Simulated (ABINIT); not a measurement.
# Sr (Strontium): heat capacity C_V against temperature, fitted and tested on a withheld row

System: Sr (Strontium), 1 Sr in the cell, space group Fm-3m. Cell as run: a = 4.089, b = 4.089, c = 4.089 Å, angles 60.0, 60.0, 60.0°, 1 atoms. From the study “Sr (Strontium): from the cell to the phonon bands”.

Method: DFT LDA, scalar-relativistic, plane waves, PseudoDojo norm-conserving pseudopotentials (ABINIT 10.8.3). Settings shared by all rows: cutoff 28 Ha, 8×8×8 k-mesh, nonlocal form Legendre, Gaussian occupations, smearing width 0.001 Ha, 4×4×4 q-mesh, DOS mesh 13×13×13. The base run prints -0.34 GPa, mostly the error of a finite basis; the relaxation, with a smoothed and higher cutoff, had brought the cell to rest. These are harmonic frequencies at zero temperature: anharmonic shifts and linewidths and thermal expansion are left out.

Harmonic thermodynamic functions per atom, summed over the density of states scaled to three modes an atom; melting is ignored.

Results; the value marked ? is withheld:

```csv
temperature (K),heat capacity C_V (J/mol-atom/K)
0,0.00
50,17.08
100,22.53
200,?
300,24.66
400,24.78
500,24.84
600,24.87
700,24.89
800,24.90
900,24.91
1000,24.92
```

Q: What heat capacity C_V should the row at temperature = 200 K hold? Fit a suitable law to the other rows.

**Law.** At high temperature the harmonic heat capacity approaches 3R as C_V = 3R (1 − Θ²/20T² + b/T⁴), a parabola in 1/T², with Θ the second-moment Debye temperature. Only rows above 0.85 × 3R are used. In symbols, C_V = c0 + c1 w + c2 w², w = 10⁴/T², with heat capacity C_V in J/mol-atom/K.

**Fit.** Least squares on 9 rows gives c0 = 24.9421, c1 = -2.5686 and c2 = 0.15652.

```csv
temperature (K),w,computed,fit,computed − fit
100,1,22.53,22.530,0.000
300,0.11111,24.66,24.659,0.001
400,0.0625,24.78,24.782,-0.002
500,0.04,24.84,24.840,0.000
600,0.027778,24.87,24.871,-0.001
700,0.020408,24.89,24.890,0.000
800,0.015625,24.90,24.902,-0.002
900,0.012346,24.91,24.910,0.000
1000,0.01,24.92,24.916,0.004
```

The intercept, 24.94, stands against 3R = 24.94 J/(mol K). From the linear term, Θ = √(−20 × 10⁴ c1 / c0) = 144 K.

**Prediction.** At temperature = 200 K, w = 0.25, so the law predicts 24.310 J/mol-atom/K. The computed value is 24.30 J/mol-atom/K, 0.010 below the prediction (under 0.1 % of it). The row lies between fitted rows, so this is an interpolation. The miss is 5.9 times the rms residual of the fit, 0.002.

Measured cost of this study's runs, whether or not they are used above (ABINIT, LDA, Sr, 1 atom, k-mesh 8×8×8, cutoff 28 Ha), on shared hosts:

| run | q-mesh | hardware | wall time |
| --- | --- | --- | --- |
| single point | – | 4 MPI ranks of Arm Neoverse V2 | 7.2 s |
| phonons by linear response | 4×4×4 | 4 MPI ranks of Arm Neoverse V2 | 18 min |
| phonon density of states | 4×4×4 | 1 thread of Arm Neoverse V2 | 0.55 s |

Each time is that of one step. Some steps read the files of earlier runs, which need not all be listed here.

[Host names and launcher messages were left out of these logs when they were recorded.]

[Logs are printed without paths, hosts, clocks, repeated set-up lines and the standing remarks that a program may print on its own settings, such as how far it seeks lower states.]

[Hosts, paths, dates, database ids (printed as entryN), source tags and the programs' standing remarks are cut or masked in the printed files.]
